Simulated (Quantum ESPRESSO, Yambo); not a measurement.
Related calculations, starting from SnO2 (Cassiterite).

It takes space group P4_2/mnm (No. 136, tetragonal). The conventional cell has a = 4.738 Å, b = 4.738 Å, c = 3.187 Å, α = 90.00°, β = 90.00°, γ = 90.00°. Sn has 6 O at 2.05 to 2.06 Å nearest. Nearest to O lie 3 Sn at 2.05 to 2.06 Å. Farther neighbours and most contacts between anions are not listed.

```xyz
6
Lattice="4.7380 0.0000 0.0000 0.0000 4.7380 0.0000 0.0000 0.0000 3.1865" Properties=species:S:1:pos:R:3 pbc="T T T"
Sn    0.0000    0.0000    0.0000
Sn    2.3690    2.3690    1.5933
O     1.4550    1.4550    0.0000
O     0.9140    3.8240    1.5933
O     3.2830    3.2830    0.0000
O     3.8240    0.9140    1.5933
```

The cell and positions come from the Crystallography Open Database and are kept as given unless a step says otherwise.

Gaps on the mesh. One mesh (4×4×4), Godby-Needs plasmon pole, 139 bands in every cell; hydrostatic strain per length. Fractional positions are the same in all cells, though this structure has free coordinates, so these are clamped-ion slopes. Program: Yambo 5.3.0.

| run | strain (%) | PBE gap (eV) | G0W0 gap (eV) |
| --- | --- | --- | --- |
| -2 % | -2 | 2.029 | 3.672 |
| -1 % | -1 | 1.650 | 3.198 |
| +0 % | 0 | 1.289 | 2.733 |
| +2 % | 2 | 0.618 | 1.824 |

Question: Fit the last column against the strain by a parabola and predict the withheld run, +1 % (strain = 1). How good is the prediction?

A parabola y = a + b x + c x² by least squares on 4 rows; the slopes between neighbouring rows, -0.4738, -0.4646 and -0.4544 eV per %, show how far the series bends.

G0W0: 2.733 −0.4618 x +0.0038 x² eV, with an r.m.s. residual of 0.000 eV. It predicts 2.275 eV; the run gave 2.276 eV, a miss of +0.001 eV, 0 % of the range of the series. The prediction is good.

At zero strain the slopes are −353 (PBE) and −462 (G0W0) meV per %. A change of 1 % in length is 3 % in volume, so the volume deformation potential of this gap is -15.39 eV in G0W0.

Limits: not at the basis limit; no spin-orbit coupling; coarse k mesh.

Measured cost of this study's runs, whether or not they are used above (PBE, SnO2, 6 atoms, cutoff 84 Ry), on shared hosts:

| program | run | k-mesh | bands | hardware | runs | wall time |
| --- | --- | --- | --- | --- | --- | --- |
| Quantum ESPRESSO's pw.x | SCF | 4×4×6 | – | 8 MPI ranks of Arm Neoverse V1 | 5 | 24 to 27 s each |
| Quantum ESPRESSO's pw.x | states at fixed density | 4×4×4 | 139 | 8 MPI ranks of Arm Neoverse V1 | 5 | 30 to 33 s each |

Each time is that of one step. Some steps read the files of earlier runs, which need not all be listed here.

[Paths, hosts, dates, memory and timing lines, banners, echoed tables and standing remarks are left out of the program output.]

[Logs are printed without paths, hosts, clocks, repeated set-up lines and the standing remarks that a program may print on its own settings, such as how far it seeks lower states.]

[Runs of the session that timed out or met a known fault of the program may be left out.]

[Hosts, paths, dates, database ids (printed as entryN), source tags and the programs' standing remarks are cut or masked in the printed files.]

[This study's Quantum ESPRESSO runs used version 7.5.]
